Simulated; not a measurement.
# K_Cd (+1) in a 72-atom cell of CdS (P6_3mc), part 2 of 2

Aim: the structure, spin and electronic states of K_Cd in CdS (P6_3mc) with charge +1. The model is a cell of 72 host atoms with 1 Cd taken out and 1 K put in.

Plane-wave PAW DFT, r2SCAN and PBEsol; relaxation and single points of a defect supercell at fixed charge in a uniform background.

So far: Set-up; Geometry, r2SCAN.

## 3. Single point on the relaxed structure

Level of this step: plane-wave PAW DFT, r2SCAN; single point of a charged defect supercell on the structure relaxed with r2SCAN; PAW set soft_1.

The relaxed structure is kept and the sampling changed to a 2×2×2 shifted mesh. This run also reports how far each state near the gap is spread.

The sampling is now a 2×2×2 shifted mesh.

qp1.point/input.yaml reads:

```yaml
crystal:
  checkpoint: "../qp1.relax_smeared.run"
  host: checkpoint
total_charge: 1
basis:
  ecutwfc: 500
  xc_grid: 2
hamiltonian:
  xc: r2scan
  pseudopotentials: { kind: paw, paw: { folder: soft_1 } }
kpoints:
  mp_grid: { grid: [2, 2, 2], shift: [0.5, 0.5, 0.5] }
scf:
  occupations: { method: fermi_dirac, width: 0.01 }
  max_iter: 60
output:
  forces: true
  eigenvalues: true
  charged_corrections:
    epsilon: [6.29, 6.29, 6.38]
    static_epsilon: [9.82, 9.82, 10.49]
    defect_position: [0.444444, 0.555556, 0.500053]
  eigenstates: { localisation: true }
  populations: true
  band_densities: [{ bands: [v1, v1] }, { bands: [c1, c1] }]
  write_density: true
  write_potential: true
  volumetric_format: npy
checkpoint:
  read: "../qp1.relax_smeared.run"
  write: "../qp1.point.run"
  compress: false
  write_wavefunctions: false
  write_every: 100000
```

On the command line:

```
$ dft run input.yaml --threads 10 --pin off --max-ram 37683MiB --backend cuda --events-out ev --progress --plain --runs-dir out
```

Numbers of over 12 decimals in the logs are rounded to 6 here.

What it wrote:

```text
[...]
crystal.checkpoint: the structure is that of <dir>, a `relax` run, at its step 10: its result, under r2scan at a charge of 1 e; 72 atoms read, 0 with a starting moment; crystal.structure_sha256 for this input is
[...]
GPU FFT provider: cuFFT
GPU libraries: cuBLAS 13.8.2, cuFFT 12.4.0, cuSOLVER 12.3.4
Crystal: 72 atoms, lattice volume = 1829.072 Å³
Basis set: ecut = 500 eV, 46549 PW (Γ), exchange–correlation on 192×192×200 points (8 copies of the dense FFT grid, shifted against one another)
Bands: 555, of which v1, the nominal top of the filled ones, is band 462 counted from 1 (461 counted from 0)
Symmetry: 1 space group operations
[...]
k-points: 4 of 8 (time reversal used)
[...]
Stability of the state it starts from, as read at its close in the unpolarized treatment: not read negative (Ritz values of 1 − χ₀K, real part plus size of imaginary part, from 1.0 to 2.0, by its mixing steps under no symmetry)
[...]
GPU buffer pool allocated for 921600 grid points (all kernels)
[...]
SCF iter  18: F=-323603.376279 eV  HF=-323603.376279 eV  |F-HF|=6.29e-8  |Δ(HF+E_count)|=   1.57e-7  Δρ=1.17e-6  dr2=7.46e-8  dr2_τ=7.20e-10  ethr=1.08e-11  ⟨swp⟩=14.5  Hψ=21414  notcnv=0
SCF 1 converged in 18 iterations: F = -323603.376279 eV  dr2 = 7.46e-8
[...]
SCF converged after 18 iterations
Free energy (F): -323603.376279 eV
[...]
Internal energy: -323603.363422 eV  (E = F + TS)
E sigma→0 (E₀):  -323603.369850 eV
Entropy (-TS):   -0.012856 eV (-0.179 meV/atom)
Fermi energy:    6.129763 eV
[...]
--- Forces (eV/Å), atoms counted from 1 ---
  atom   1  Cd     0.00953568     0.02152480     0.01852567
  atom   2  Cd     0.02825376    -0.01331355     0.01130991
  [... 3 atoms left out ...]
  atom   6  Cd     0.02826730     0.01029049     0.00099976
  [... 4 atoms left out ...]
  atom  11  S      0.02219059    -0.04433510     0.00466977
  [... 1 atom left out ...]
  atom  13  Cd    -0.02083268     0.03307554     0.01276045
  [... 21 atoms left out ...]
  atom  35  S      0.01402378    -0.00170397    -0.06237411
  atom  36  S     -0.01373908     0.00444333    -0.02216129
  atom  37  Cd    -0.03407575     0.01912251     0.00577135
  atom  38  K     -0.01508099     0.01351095     0.01935367
  [... 1 atom left out ...]
  atom  40  S      0.00883802    -0.01150612     0.01303885
  [... 2 atoms left out ...]
  atom  43  S      0.05104191    -0.00548358    -0.01738832
  [... 1 atom left out ...]
  atom  45  Cd    -0.04341675     0.00634646     0.00639381
  [... 27 atoms left out ...]
  max |Σ_I F_I| component: 1.48e-2 eV/Å
[...]
F Makov-Payne    = n/a  (the rows are of the electrons' constant alone; dft place-levels tells what screens the charge)
[...]
--- Band table (eV) ---
[...]
[... further k-points left out ...]
--- Löwdin populations: 72 sites ---
  site symbol       q [e]
     0     Cd     18.6938
     1     Cd     18.6947
  [... 3 atoms left out ...]
     5     Cd     18.6883
  [... 4 atoms left out ...]
    10      S      7.0463
  [... 1 atom left out ...]
    12     Cd     18.6956
  [... 21 atoms left out ...]
    34      S      7.0371
    35      S      7.0635
    36     Cd     18.6959
    37      K      8.3348
  [... 1 atom left out ...]
    39      S      7.0864
  [... 2 atoms left out ...]
    42      S      7.0454
  [... 1 atom left out ...]
    44     Cd     18.6955
  [... 27 atoms left out ...]
  spilling = 0.006941 (of n_electrons = 924.000000)
--- Band densities, each state counted as filled ---
  window                                       electrons  max residual (eV)  cut levels
  bands: [v1, v1]                               2.000000             3.5e-9           0
  bands: [c1, c1]                               2.000000             1.5e-7           0
```

It took 14 s on 1 × NVIDIA H100 80GB HBM3 with 10 threads of AMD EPYC 7R13 (Zen 3), shared host; peak memory 4.4 GiB; 78 s of CPU time.

Reading the cycles: dr2 is the Hartree energy of the density residual (eV), the measure of convergence; HF is the Harris–Foulkes estimate of the energy, which meets the free energy F at convergence.

Under r2SCAN at a 2×2×2 shifted mesh the largest force component on this structure is 0.06 eV/Å.

States next to the filling edge at the first k-point, on the run's own zero (eigenstates.tsv). The participation number counts the atoms that a state is spread over, of 72; bands count from 0.

```
spin  band  energy (eV)  occupation  participation  largest share on  share
both   457        5.831        2.00           44.7               S43   0.05
both   458        5.851        2.00           38.6               S43   0.08
both   459        5.905        2.00           23.2               S11   0.15
both   460        5.974        2.00           41.3               S35   0.06
both   461        6.026        2.00           31.7               S40   0.10
both   462        6.138        0.62           12.3               S35   0.20
both   463        8.974        0.00           70.6              Cd65   0.02
both   464        9.535        0.00           58.6              Cd22   0.03
both   465        9.572        0.00           57.4              Cd34   0.04
both   466        9.809        0.00           68.4               Cd1   0.03
both   467       10.104        0.00           61.3              Cd49   0.03
```

Löwdin populations of the atoms near the centre, and their excess over far atoms of the same element, which can also hold differences between inequivalent host sites (the log counts sites from 0):

```
atom  distance from the centre (Å)  electrons  excess
 K38                          0.38      8.335       -
 S40                          2.62      7.086  -0.001
 S11                          2.96      7.046  -0.041
 S43                          2.97      7.045  -0.042
 S35                          3.11      7.037  -0.050
 S36                          4.10      7.064  -0.024
Cd13                          4.16     18.696   0.001
Cd45                          4.17     18.695   0.001
```

Electrostatic potential energy in the ac plane at fractional y = 0.556, through the centre, with atoms of Cd and S and K within 0.45 Å of it. With pseudopotentials it is smooth inside the atoms' cores, unlike the true potential.

Ten even steps from '0' (-33 eV) to '9' (11 eV), each cell a mean:
```
86321358999986322479999974212479999
98755689999998766899999997656799999
99999999999999999999999999999999999
99999999999999999999999999999999999
99999999999999999999999999999999999
99877899988899877899888999777999888
98300169988996100379988985001589989
97101059999996010179999983010389999
99743589999998644799999997434799999
99887899999999999999999999878899999
97533479999999888899999986434589999
85311258999998411379999984201369999
86422368999996100058999985322479999
99866799999998522479999998767899999
99999999999999888899999999999999999
99999999999999999999999999999999999
99999999999999999999999999999999999
99988899988999866899988999888999888
98410279988996100279989996201589889
97101059999996100179999984010289999
98532589999998645799999997423699999
99888899999999888899999999888999999
98644579999997433579999997545689999
86311258999984201368999974212379999
```
Columns run along a (12.5 Å; values clipped at the 3rd and 97th percentile), rows up along c (13.5 Å). Atoms in or near the plane, at fractional coordinates: Cd at (0.11, 0.00), S at (0.11, 0.19), Cd at (0.11, 0.51), S at (0.11, 0.69), Cd at (0.44, 0.01), S at (0.45, 0.20), K at (0.45, 0.47), S at (0.45, 0.69), Cd at (0.78, 0.00), S at (0.78, 0.19), Cd at (0.78, 0.51), S at (0.78, 0.69).

Valence density in the ac plane at fractional y = 0.556, through the centre, with atoms of Cd and S and K within 0.45 Å of it. It is the smooth field of the valence electrons, not physical close to the nuclei.

Ten steps, logarithmic in the rise over the least value, from '0' (0 e/Å³) to '9' (21 e/Å³), each cell a mean:
```
13689731111113688521111125898521111
11244211111111232111111111343211111
00000000000000000000000000000000000
00000000000000000000000000000000000
00000000000000000000000000000000000
11222211111111222211111111222110111
12333331111113333321111123333321111
12332331000013323321000123323321000
01233321000012333210000012333210000
01122210000000111100000001222100000
02466520000000111100000012566410000
13799741000001455420000015899621000
12688631100003566531000014787521111
11123211110001355420000001232111111
00000000000000111100000000000000010
00000000000000000000000000000000000
00000000000000000000000000000000000
11122111011011222211000011222111111
12333321111113333321111113333321111
12322331000013333321000123323321000
02333321000001233210000012333310000
01122210000001122100000001222100000
01355410000002566410000012455210000
13799741000014899731000125898520000
```
Columns run along a (12.5 Å), rows up along c (13.5 Å). Atoms in or near the plane, at fractional coordinates: Cd at (0.11, 0.00), S at (0.11, 0.19), Cd at (0.11, 0.51), S at (0.11, 0.69), Cd at (0.44, 0.01), S at (0.45, 0.20), K at (0.45, 0.47), S at (0.45, 0.69), Cd at (0.78, 0.00), S at (0.78, 0.19), Cd at (0.78, 0.51), S at (0.78, 0.69).

## 4. Single point on the relaxed structure, PBEsol

PBEsol on the same structure is run to see how far the result rests on the functional, though not on the errors that semilocal functionals share; the sampling changes too, to one point at (¼, ¼, ¼), so differences hold both changes. This run also reports how far each state near the gap is spread.

The sampling is now one point at (¼, ¼, ¼).

qp1.pbesol/input.yaml reads:

```yaml
crystal:
  checkpoint: "../qp1.relax_smeared.run"
  host: checkpoint
total_charge: 1
basis:
  ecutwfc: 420
  xc_grid: 2
hamiltonian:
  xc: pbesol
  pseudopotentials: { kind: paw, paw: { folder: soft_1 }, xc_functional: pbe }
kpoints:
  mp_grid: { grid: [1, 1, 1], shift: [0.25, 0.25, 0.25] }
scf:
  occupations: { method: fermi_dirac, width: 0.01 }
  max_iter: 60
output:
  forces: true
  eigenvalues: true
  charged_corrections:
    epsilon: [6.29, 6.29, 6.38]
    static_epsilon: [9.82, 9.82, 10.49]
    defect_position: [0.444444, 0.555556, 0.500053]
  eigenstates: { localisation: true }
  populations: true
  band_densities: [{ bands: [v1, v1] }, { bands: [c1, c1] }]
  write_density: true
  write_potential: true
  volumetric_format: npy
  elf: true
checkpoint:
  write: "../qp1.pbesol.run"
  compress: false
  write_wavefunctions: false
  write_every: 100000
```

What it wrote:

```text
[...]
GPU FFT provider: cuFFT
GPU libraries: cuBLAS 13.8.2, cuFFT 12.4.0, cuSOLVER 12.3.4
Crystal: 72 atoms, lattice volume = 1829.072 Å³
Basis set: ecut = 420 eV, 35769 PW (Γ), exchange–correlation on 180×180×192 points (8 copies of the dense FFT grid, shifted against one another)
Bands: 555, of which v1, the nominal top of the filled ones, is band 462 counted from 1 (461 counted from 0)
Symmetry: 1 space group operations
[...]
k-points: 1
[...]
GPU buffer pool allocated for 777600 grid points (all kernels)
[...]
SCF iter   1: F=—  HF=-319872.416622 eV  |F-HF|=—  |Δ(HF+E_count)|=         —  Δρ=2.81e-2  dr2=1.73e1  ethr=3.10e-3  ⟨swp⟩=6.0  Hψ=2007  notcnv=0  defer=44
[...]
SCF iter  15: F=-319868.257658 eV  HF=-319868.257658 eV  |F-HF|=4.87e-8  |Δ(HF+E_count)|=   1.52e-8  Δρ=1.14e-6  dr2=7.25e-8  ethr=1.08e-11  ⟨swp⟩=15.0  Hψ=4733  notcnv=0
[...]
[... 1 atom left out ...]
  atom  45  Cd     0.00313204    -0.01487150     0.00615477
  [... 27 atoms left out ...]
  max |Σ_I F_I| component: 7.01e-5 eV/Å
[...]
--- Band table (eV) ---
[...]
--- Löwdin populations: 72 sites ---
  site symbol       q [e]
     0     Cd     18.7429
     1     Cd     18.7438
  [... 3 atoms left out ...]
     5     Cd     18.7354
  [... 4 atoms left out ...]
    10      S      6.9890
  [... 1 atom left out ...]
    12     Cd     18.7453
  [... 21 atoms left out ...]
    34      S      6.9600
    35      S      6.9924
    36     Cd     18.7450
    37      K      8.3476
  [... 1 atom left out ...]
    39      S      7.0224
  [... 2 atoms left out ...]
    42      S      6.9865
  [... 1 atom left out ...]
    44     Cd     18.7451
  [... 27 atoms left out ...]
  spilling = 0.007679 (of n_electrons = 924.000000)
--- Band densities, each state counted as filled ---
  window                                       electrons  max residual (eV)  cut levels
  bands: [v1, v1]                               2.000000            8.5e-10           0
  bands: [c1, c1]                               2.000000             4.6e-8           0
[key lines of the parts left out:]
SCF converged after 15 iterations
Free energy (F): -319868.257658 eV
Fermi energy:    6.201032 eV
```

The job ended after 5.5 s (1 × NVIDIA H100 80GB HBM3 with 10 threads; peak memory 1.8 GiB).

Under PBEsol at one point at (¼, ¼, ¼) the largest force component on this structure is 0.08 eV/Å.

Under PBEsol at one point at (¼, ¼, ¼), the highest filled state is spread over 36 of 72 atoms, and the lowest empty one, 0.06 eV above it, is spread over 20 of 72 atoms.

Smooth density of the highest filled band in the ac plane at fractional y = 0.556, through the centre, with atoms of Cd and S and K within 0.45 Å of it.

Values in Å⁻³, 13 rows by 16 columns, each cell a mean:
```
0.000 0.003 0.002 0.000 0.001 0.000 0.001 0.003 0.000 0.000 0.000 0.000 0.004 0.000 0.000 0.000
0.000 0.000 0.000 0.000 0.001 0.001 0.000 0.000 0.000 0.001 0.001 0.000 0.000 0.000 0.000 0.001
0.000 0.002 0.001 0.000 0.000 0.001 0.008 0.012 0.003 0.000 0.000 0.001 0.002 0.001 0.000 0.000
0.001 0.006 0.002 0.000 0.000 0.002 0.023 0.034 0.005 0.000 0.000 0.003 0.007 0.001 0.000 0.000
0.000 0.004 0.006 0.001 0.000 0.001 0.023 0.053 0.011 0.000 0.000 0.001 0.007 0.004 0.000 0.000
0.000 0.001 0.001 0.000 0.000 0.001 0.005 0.008 0.003 0.000 0.000 0.000 0.002 0.001 0.000 0.000
0.000 0.004 0.002 0.000 0.001 0.000 0.001 0.001 0.000 0.000 0.000 0.000 0.004 0.001 0.000 0.000
0.001 0.001 0.000 0.001 0.002 0.001 0.001 0.004 0.000 0.000 0.000 0.000 0.001 0.000 0.001 0.002
0.000 0.000 0.000 0.000 0.001 0.000 0.000 0.001 0.000 0.000 0.000 0.000 0.000 0.000 0.000 0.000
0.002 0.008 0.004 0.000 0.000 0.001 0.009 0.011 0.001 0.000 0.000 0.003 0.008 0.003 0.000 0.000
0.001 0.007 0.005 0.001 0.000 0.000 0.004 0.011 0.003 0.000 0.000 0.002 0.008 0.004 0.000 0.000
0.001 0.006 0.006 0.001 0.000 0.000 0.003 0.007 0.002 0.000 0.000 0.001 0.007 0.004 0.000 0.000
0.000 0.003 0.002 0.000 0.000 0.000 0.001 0.005 0.000 0.000 0.000 0.000 0.004 0.001 0.000 0.000
```
Columns run along a (12.5 Å), rows up along c (13.5 Å). Atoms in or near the plane, at fractional coordinates: Cd at (0.11, 0.00), S at (0.11, 0.19), Cd at (0.11, 0.51), S at (0.11, 0.69), Cd at (0.44, 0.01), S at (0.45, 0.20), K at (0.45, 0.47), S at (0.45, 0.69), Cd at (0.78, 0.00), S at (0.78, 0.19), Cd at (0.78, 0.51), S at (0.78, 0.69).

From the caveats of place-levels on the r2SCAN run of this state at a 2×2×2 shifted mesh, each cut to its opening words:

- charge +1: it parts from the run at its places by a charge that spreads by about 4 Å along one vector (1.9 Å or more is wide), by its potential at epsilon [6.29, 6.29, [...]
- charge +1: its displacements don't fall off away from the defect: farther atoms stand 0.04 Å off the host's places

## 5. What came out

```json
{
  "charge": "+1",
  "total moment": "none, the run has no spin polarisation",
  "energy over the lowest state of this charge, uncorrected": "0.02 eV",
  "energy gained in the first finished relaxation of this state as set up": "1.91 eV, from the randomly displaced start",
  "largest displacement from the ideal sites (r2SCAN)": "0.57 Å",
  "neighbours of K38 (r2SCAN)": "S 2.91, S 2.92, S 2.92, S 2.99, S 3.73, Cd 3.95, Cd 3.99, Cd 3.99 Å",
  "move of K38 off its site": "0.39 Å",
  "states at the filling edge (r2SCAN, 2×2×2 shifted mesh)": "filled in part",
  "highest filled state at the first k-point (PBEsol, one point at (¼, ¼, ¼))": "spread over 36 of 72 atoms",
  "lowest empty state at the first k-point (PBEsol, one point at (¼, ¼, ¼))": "0.06 eV above it, spread over 20 of 72 atoms"
}
```

What this shows: At charge +1 the cell relaxes by 1.91 eV from its start (a figure that depends in part on that start) in its first finished relaxation; after the last one (r2SCAN) atoms stand up to 0.57 Å from the ideal sites; at the first k-point (PBEsol, one point at (¼, ¼, ¼)) the highest filled state is spread over 36 of 72 atoms and the lowest empty one lies 0.06 eV above it. place-levels (r2SCAN) holds charge +1 at 2 μB (lowest) and 0 μB (0.01 eV over the lowest), and puts (+1/0) at 0.00 eV (with band filling) above the valence top, with a gap of 1.63 eV. Another run of this charge, with another spin or start, lies 0.02 eV lower under r2SCAN at a 2×2×2 shifted mesh, a margin that sampling or further relaxation can turn. The energy fell by 1.909 eV from the randomly displaced start; against the sites as typed, S35 ends farthest off, by 0.57 Å, once the mean shift is taken out. Under r2SCAN at a 2×2×2 shifted mesh, some levels at the filling edge are filled in part, under a smearing of 0.01 eV. Under PBEsol at one point at (¼, ¼, ¼), the place-levels run that reads this state adds a band-filling term of -0.23 eV, which it does where it finds carriers beyond a band edge of the host. Fixed occupations did not converge here, and a width of 0.01 eV did. Keep in mind (r2SCAN results): r2SCAN makes the gap too small and tends to spread out bound carriers; spin–orbit coupling, which can matter with heavy atoms, is left out.

[Logs are printed without paths, hosts, clocks, repeated set-up lines and the standing remarks that a program may print on its own settings, such as how far it seeks lower states.]

[Hosts, paths, dates, database ids (printed as entryN), source tags and the programs' standing remarks are cut or masked in the printed files.]

[A defect's name tells the site on which it was built; relaxed atoms can leave that site.]

[For some hosts the program warned that the k-mesh of the response run may be too coarse for force constants and the static dielectric constant; such warnings are not shown here.]
